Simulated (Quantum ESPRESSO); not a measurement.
# Be2C (Fm-3m): phonons against volume, part 9 of 10

Wanted: mode Grüneisen parameters of Be2C and a free-energy fit over volumes.

Measurements to reproduce:
- heat capacity C_P per formula unit 43.3 J/mol/K near room temperature (given in “High-Throughput Prediction of Finite-Temperature Properties using the Quasi-Harmonic Approximation”, 2016, arXiv:1603.06924)

Quantum ESPRESSO 7.5; DFT LDA, scalar-relativistic, plane waves, GBRV ultrasoft pseudopotentials.

So far. Step 24 (Phonons, V/V0 0.97): No mode is imaginary beyond numerical noise along the path. The highest zone-centre mode (no LO–TO term) moved by +3.6 % for a volume change of -3.0 %. Step 24 (Phonons, V/V0 0.97): The time given is that of the 2 pw.x runs on displaced cells behind this step.

The database entry behind the starting cell differs from later determinations by our own check (0.1 to 0.3 % short, probably kX units), so it need not match the best structure at ambient conditions.

## (25) Ground state at this cell, V/V0 1.05

A tight ground state at this cell gives the energy of this member; its pressure is the stress at this cutoff, which can carry an offset from the finite basis.

This step: DFT LDA, scalar-relativistic, plane waves, GBRV ultrasoft pseudopotentials (Quantum ESPRESSO 7.5).

System of this step: Be2C. It takes space group Fm-3m (No. 225, cubic). Conventional cell: a = 4.339 Å, b = 4.339 Å, c = 4.339 Å, α = 90.00°, β = 90.00°, γ = 90.00°. Nearest to Be lie 4 C at 1.88 Å. Nearest to C lie 8 Be at 1.88 Å. Farther neighbours are not listed.

Input file scf.in:

```
&CONTROL
  calculation = 'scf'
  prefix      = 'x'
  outdir      = './tmp'
  pseudo_dir  = './pseudo'
  tprnfor     = .true.
  tstress     = .true.
/
&SYSTEM
  ibrav       = 0
  nat         = 3
  ntyp        = 2
  ecutwfc     = 45.0
  ecutrho     = 270.0
  occupations = 'fixed'
  nbnd        = 8
/
&ELECTRONS
  conv_thr         = 1.0d-12
  mixing_beta      = 0.7
  electron_maxstep = 100
/
ATOMIC_SPECIES
 Be      9.0122  Be.upf
 C      12.0110  C.upf
CELL_PARAMETERS angstrom
     0.000000000    2.169743080    2.169743080
     2.169743080    0.000000000    2.169743080
     2.169743080    2.169743080    0.000000000
ATOMIC_POSITIONS crystal
 Be     0.250000000   0.250000000   0.250000000
 Be     0.750000000   0.750000000   0.750000000
 C      0.000000000   0.000000000   0.000000000
K_POINTS automatic
 12 12 12 0 0 0
```

On the command line:

```console
$ OMP_NUM_THREADS=1 mpirun -n 8 pw.x -nk 8 -in scf.in > scf.out
```

The program printed:

```text
[banner, memory and clock lines left out]
Program PWSCF v.7.5

     Message from routine setup:
     using ibrav=0 with symmetry is DISCOURAGED, use correct ibrav instead

     G-vector sticks info

     bravais-lattice index     =            0
     lattice parameter (alat)  =       5.7986  a.u.
     unit-cell volume          =     137.8642 (a.u.)^3
     number of atoms/cell      =            3
     number of atomic types    =            2
     number of electrons       =        12.00
[...]
atom    3 type  2   force =     0.00000000    0.00000000    0.00000000

     Total force =     0.000000     Total SCF correction =     0.000000

     Computing stress (Cartesian axis) and pressure

          total   stress  (Ry/bohr**3)                   (kbar)     P=      -97.50
  -0.00066278   0.00000000   0.00000000          -97.50        0.00        0.00
   0.00000000  -0.00066278   0.00000000            0.00      -97.50        0.00
   0.00000000   0.00000000  -0.00066278            0.00        0.00      -97.50

     XML data file, charge density, pseudopotentials, collected wavefunctions
[key lines of the parts left out:]
!    total energy              =     -67.58097309 Ry
convergence has been achieved in  20 iterations
```

It took 2.2 s on 8 MPI ranks of Arm Neoverse V2, shared host.

The run ends at a pressure of -9.75 GPa.

## (26) Born charges and dielectric tensor

In a polar crystal the Born charges and ε∞ give the long-range dipole term that a finite supercell misses. They are those of this k-mesh and were not tested on a denser one; where the gap is small they converge slowly, and the LO modes with them.

Input file ph.in:

```
phonons
&INPUTPH
  prefix = 'x'
  outdir = './tmp'
  fildyn = 'x.dyn'
  tr2_ph = 1.0d-18
  epsil  = .true.
/
0.000000000 0.000000000 0.000000000
```

scf.in is that of step 25.

On the command line:

```console
$ OMP_NUM_THREADS=1 mpirun -n 8 ph.x -nk 8 -in ph.in > ph.out
```

The program printed:

```text
[banner, memory and clock lines left out]
Program PHONON v.7.5

     ./tmp/x.save/

     IMPORTANT: XC functional enforced from input :
     Exchange-correlation= PZ
                           (   1   1   0   0   0   0   0)
     Any further DFT definition will be discarded
     Please, verify this is what you really want

     G-vector sticks info

     Reading collected, re-writing distributed wavefunctions in ./tmp/

     Number and degeneracy of irreps per q-point
       N         xq(1)         xq(2)         xq(3)   N irreps
[...]
freq (    1) =      -0.418954 [THz] =     -13.974800 [cm-1]
     freq (    2) =      -0.418954 [THz] =     -13.974800 [cm-1]
     freq (    3) =      -0.418954 [THz] =     -13.974800 [cm-1]
[...]
freq (    8) =      20.431421 [THz] =     681.518843 [cm-1]
     freq (    9) =      20.431421 [THz] =     681.518843 [cm-1]
 **************************************************************************

     Mode symmetry, O_h (m-3m)  point group:

     freq (   1-   3) =        -14.0  [cm-1]   --> T_1u G_15  G_4- I
     freq (   4-   6) =        618.0  [cm-1]   --> T_1u G_15  G_4- I
     freq (   7-   9) =        681.5  [cm-1]   --> T_2g G_25' G_5+ R
```

It took 26 s on 8 MPI ranks.

The Born charges sum to zero within 0.029 e; the rest is removed before use. Acoustic frequencies in this log differ from zero by the error of the sum rule, which ph.x does not impose.

## (27) Forces on a displaced cell

One atom (for the harmonic constants) or a pair of atoms (for the cubic ones) is moved by a few hundredths of an ångström; the forces on all atoms give a column of force constants. The threshold is tight because the forces are small.

System of this step: Be2C. The cell holds 81 atoms: 54 Be and 27 C. Its edges and angles: a = 9.205 Å, b = 9.205 Å, c = 9.205 Å, α = 60.0°, β = 60.0°, γ = 60.0°. It derives from Be2C, repeated 3×3×3.

Input file disp-00001.in:

```
&CONTROL
  calculation = 'scf'
  prefix      = 'x'
  outdir      = './tmp'
  pseudo_dir  = './pseudo'
  tprnfor     = .true.
  disk_io     = 'none'
/
&SYSTEM
  ibrav       = 0
  nat         = 81
  ntyp        = 2
  ecutwfc     = 45.0
  ecutrho     = 270.0
  occupations = 'fixed'
  nbnd        = 164
/
&ELECTRONS
  conv_thr         = 1.0d-11
  mixing_beta      = 0.7
  electron_maxstep = 100
/
ATOMIC_SPECIES
 Be      9.0122  Be.upf
 C      12.0110  C.upf
CELL_PARAMETERS angstrom
     0.000000000    6.509229239    6.509229239
     6.509229239    0.000000000    6.509229239
     6.509229239    6.509229239    0.000000000
ATOMIC_POSITIONS crystal
 Be     0.085505962   0.083333333   0.083333333
 Be     0.416666667   0.083333333   0.083333333
 Be     0.750000000   0.083333333   0.083333333
 Be     0.083333333   0.416666667   0.083333333
 Be     0.416666667   0.416666667   0.083333333
 Be     0.750000000   0.416666667   0.083333333
 Be     0.083333333   0.750000000   0.083333333
 Be     0.416666667   0.750000000   0.083333333
 Be     0.750000000   0.750000000   0.083333333
 Be     0.083333333   0.083333333   0.416666667
 Be     0.416666667   0.083333333   0.416666667
 Be     0.750000000   0.083333333   0.416666667
 Be     0.083333333   0.416666667   0.416666667
 Be     0.416666667   0.416666667   0.416666667
 Be     0.750000000   0.416666667   0.416666667
 Be     0.083333333   0.750000000   0.416666667
 Be     0.416666667   0.750000000   0.416666667
 Be     0.750000000   0.750000000   0.416666667
 Be     0.083333333   0.083333333   0.750000000
 Be     0.416666667   0.083333333   0.750000000
 Be     0.750000000   0.083333333   0.750000000
 Be     0.083333333   0.416666667   0.750000000
 Be     0.416666667   0.416666667   0.750000000
 Be     0.750000000   0.416666667   0.750000000
 Be     0.083333333   0.750000000   0.750000000
 Be     0.416666667   0.750000000   0.750000000
 Be     0.750000000   0.750000000   0.750000000
 Be     0.250000000   0.250000000   0.250000000
 Be     0.583333333   0.250000000   0.250000000
 Be     0.916666667   0.250000000   0.250000000
 Be     0.250000000   0.583333333   0.250000000
 Be     0.583333333   0.583333333   0.250000000
 Be     0.916666667   0.583333333   0.250000000
 Be     0.250000000   0.916666667   0.250000000
 Be     0.583333333   0.916666667   0.250000000
 Be     0.916666667   0.916666667   0.250000000
 Be     0.250000000   0.250000000   0.583333333
 Be     0.583333333   0.250000000   0.583333333
 Be     0.916666667   0.250000000   0.583333333
 Be     0.250000000   0.583333333   0.583333333
 Be     0.583333333   0.583333333   0.583333333
 Be     0.916666667   0.583333333   0.583333333
 Be     0.250000000   0.916666667   0.583333333
 Be     0.583333333   0.916666667   0.583333333
 Be     0.916666667   0.916666667   0.583333333
 Be     0.250000000   0.250000000   0.916666667
 Be     0.583333333   0.250000000   0.916666667
 Be     0.916666667   0.250000000   0.916666667
 Be     0.250000000   0.583333333   0.916666667
 Be     0.583333333   0.583333333   0.916666667
 Be     0.916666667   0.583333333   0.916666667
 Be     0.250000000   0.916666667   0.916666667
 Be     0.583333333   0.916666667   0.916666667
 Be     0.916666667   0.916666667   0.916666667
 C      0.000000000   0.000000000   0.000000000
 C      0.333333333   0.000000000   0.000000000
 C      0.666666667   0.000000000   0.000000000
 C      0.000000000   0.333333333   0.000000000
 C      0.333333333   0.333333333   0.000000000
 C      0.666666667   0.333333333   0.000000000
 C      0.000000000   0.666666667   0.000000000
 C      0.333333333   0.666666667   0.000000000
 C      0.666666667   0.666666667   0.000000000
 C      0.000000000   0.000000000   0.333333333
 C      0.333333333   0.000000000   0.333333333
 C      0.666666667   0.000000000   0.333333333
 C      0.000000000   0.333333333   0.333333333
 C      0.333333333   0.333333333   0.333333333
 C      0.666666667   0.333333333   0.333333333
 C      0.000000000   0.666666667   0.333333333
 C      0.333333333   0.666666667   0.333333333
 C      0.666666667   0.666666667   0.333333333
 C      0.000000000   0.000000000   0.666666667
 C      0.333333333   0.000000000   0.666666667
 C      0.666666667   0.000000000   0.666666667
 C      0.000000000   0.333333333   0.666666667
 C      0.333333333   0.333333333   0.666666667
 C      0.666666667   0.333333333   0.666666667
 C      0.000000000   0.666666667   0.666666667
 C      0.333333333   0.666666667   0.666666667
 C      0.666666667   0.666666667   0.666666667
K_POINTS automatic
 3 3 3 0 0 0
```

On the command line:

```console
$ OMP_NUM_THREADS=1 mpirun -n 4 pw.x -nk 4 -in disp-00001.in > disp-00001.out
```

The program printed:

```text
[banner, memory and clock lines left out]
Program PWSCF v.7.5

     Message from routine setup:
     using ibrav=0 with symmetry is DISCOURAGED, use correct ibrav instead

     G-vector sticks info

     bravais-lattice index     =            0
     lattice parameter (alat)  =      17.3958  a.u.
     unit-cell volume          =    3722.3336 (a.u.)^3
     number of atoms/cell      =           81
     number of atomic types    =            2
     number of electrons       =       324.00
     number of Kohn-Sham states=          164
     kinetic-energy cutoff     =      45.0000  Ry
     charge density cutoff     =     270.0000  Ry
     scf convergence threshold =      1.0E-11
     mixing beta               =       0.7000
     number of iterations used =            8  plain     mixing
     Exchange-correlation= SLA  PZ   NOGX NOGC
                           (   1   1   0   0   0   0   0)

     celldm(1)=  17.395761  celldm(2)=   0.000000  celldm(3)=   0.000000
     celldm(4)=   0.000000  celldm(5)=   0.000000  celldm(6)=   0.000000

     crystal axes: (cart. coord. in units of alat)
               a(1) = (   0.000000   0.707107   0.707107 )
               a(2) = (   0.707107   0.000000   0.707107 )
               a(3) = (   0.707107   0.707107   0.000000 )

     reciprocal axes: (cart. coord. in units 2 pi/alat)
               b(1) = ( -0.707107  0.707107  0.707107 )
               b(2) = (  0.707107 -0.707107  0.707107 )
               b(3) = (  0.707107  0.707107 -0.707107 )

     PseudoPot. # 1 for Be read from file:
     ./pseudo/Be.upf
     Pseudo is Ultrasoft, Zval =  4.0
     Using radial grid of  769 points,  6 beta functions with:
                l(1) =   0
                l(2) =   0
                l(3) =   0
[...]
Q(r) pseudized with 10 coefficients,  rinner =    1.000   1.000   1.000
                                                       1.000   1.000

     PseudoPot. # 2 for C  read from file:
     ./pseudo/C.upf
     Pseudo is Ultrasoft + core correction, Zval =  4.0
     Using radial grid of  721 points,  4 beta functions with:
[...]
l(3) =   1
                l(4) =   1
     Q(r) pseudized with  8 coefficients,  rinner =    1.100   1.100   1.100

     atomic species   valence    mass     pseudopotential
     Be                4.00     9.01220     Be( 1.00)
     C                 4.00    12.01100     C ( 1.00)

      2 Sym. Ops. (no inversion) found

   Cartesian axes

     site n.     atom                  positions (alat units)
         1        Be     tau(   1) = (   0.1178511   0.1193874   0.1193874  )
         2        Be     tau(   2) = (   0.1178511   0.3535534   0.3535534  )
         3        Be     tau(   3) = (   0.1178511   0.5892557   0.5892557  )
[...]
53        Be     tau(  53) = (   1.2963624   1.0606602   1.0606602  )
        54        Be     tau(  54) = (   1.2963624   1.2963624   1.2963624  )
        55        C      tau(  55) = (   0.0000000   0.0000000   0.0000000  )
        56        C      tau(  56) = (   0.0000000   0.2357023   0.2357023  )
        57        C      tau(  57) = (   0.0000000   0.4714045   0.4714045  )
[...]
80        C      tau(  80) = (   0.9428090   0.7071068   0.7071068  )
        81        C      tau(  81) = (   0.9428090   0.9428090   0.9428090  )

     number of k points=    10
                       cart. coord. in units 2pi/alat
        k(    1) = (   0.0000000   0.0000000   0.0000000), wk =   0.0740741
        k(    2) = (   0.2357023   0.2357023  -0.2357023), wk =   0.2962963
        k(    3) = (   0.4714045   0.0000000  -0.0000000), wk =   0.1481481
[...]
k(    9) = (  -0.4714045   0.0000000  -0.4714045), wk =   0.2962963
        k(   10) = (   0.4714045   0.0000000  -0.4714045), wk =   0.2962963

     Dense  grid:   279345 G-vectors     FFT dimensions: (  96,  96,  96)

     Smooth grid:   151669 G-vectors     FFT dimensions: (  75,  75,  75)

     Initial potential from superposition of free atoms

     starting charge     323.9907, renormalised to     324.0000
     Starting wfcs are  378 randomized atomic wfcs

     per-process dynamical memory:   641.8 Mb

     Self-consistent Calculation

     iteration #  1     ecut=    45.00 Ry     beta= 0.70
     Davidson diagonalization with overlap
     ethr =  1.00E-02,  avg # of iterations =  2.0

     total energy              =   -1821.87894081 Ry
     estimated scf accuracy    <       7.40369972 Ry

     iteration #  2     ecut=    45.00 Ry     beta= 0.70
     Davidson diagonalization with overlap
     ethr =  2.29E-03,  avg # of iterations =  2.9

     total energy              =   -1824.29908425 Ry
     estimated scf accuracy    <       2.89441911 Ry

     iteration #  3     ecut=    45.00 Ry     beta= 0.70
     Davidson diagonalization with overlap
     ethr =  8.93E-04,  avg # of iterations =  2.0

     total energy              =   -1824.64499799 Ry
     estimated scf accuracy    <       0.06893765 Ry

[...]
c_bands:  1 eigenvalues not converged
[...]
ethr =  2.97E-11,  avg # of iterations =  2.0

     total energy              =   -1824.68579827 Ry
     estimated scf accuracy    <       0.00000002 Ry

     iteration # 13     ecut=    45.00 Ry     beta= 0.70
     Davidson diagonalization with overlap
     ethr =  5.00E-12,  avg # of iterations =  3.1

     total energy              =   -1824.68579828 Ry
     estimated scf accuracy    <          6.9E-10 Ry

     iteration # 14     ecut=    45.00 Ry     beta= 0.70
     Davidson diagonalization with overlap
```

Run time: 13 min. Hardware: 4 MPI ranks.

Residual by cycle:

cycle, log10 residual and a bar from the least value:
```
        1        0.9 ##############################
        2        0.5 #############################
        3       -1.2 ########################
        4       -1.3 ########################
        5       -2.0 ######################
        6       -4.4 ##############
        8       -4.4 ##############
        9       -4.9 #############
       10       -6.9 #######
       11       -7.0 ######
       12       -7.7 ####
       13       -9.2
```

The run was cut off at its time limit.

After 13 cycles the residual stands at 6.9e-10.

(Continued in part 10 of 10.)

[Logs are printed without paths, hosts, clocks, repeated set-up lines and the standing remarks that a program may print on its own settings, such as how far it seeks lower states.]

[Hosts, paths, dates, database ids (printed as entryN), source tags and the programs' standing remarks are cut or masked in the printed files.]

[A step with changed settings may run another functional than the one named; its input shows which.]

[Of the runs on displaced cells, only some may be shown.]
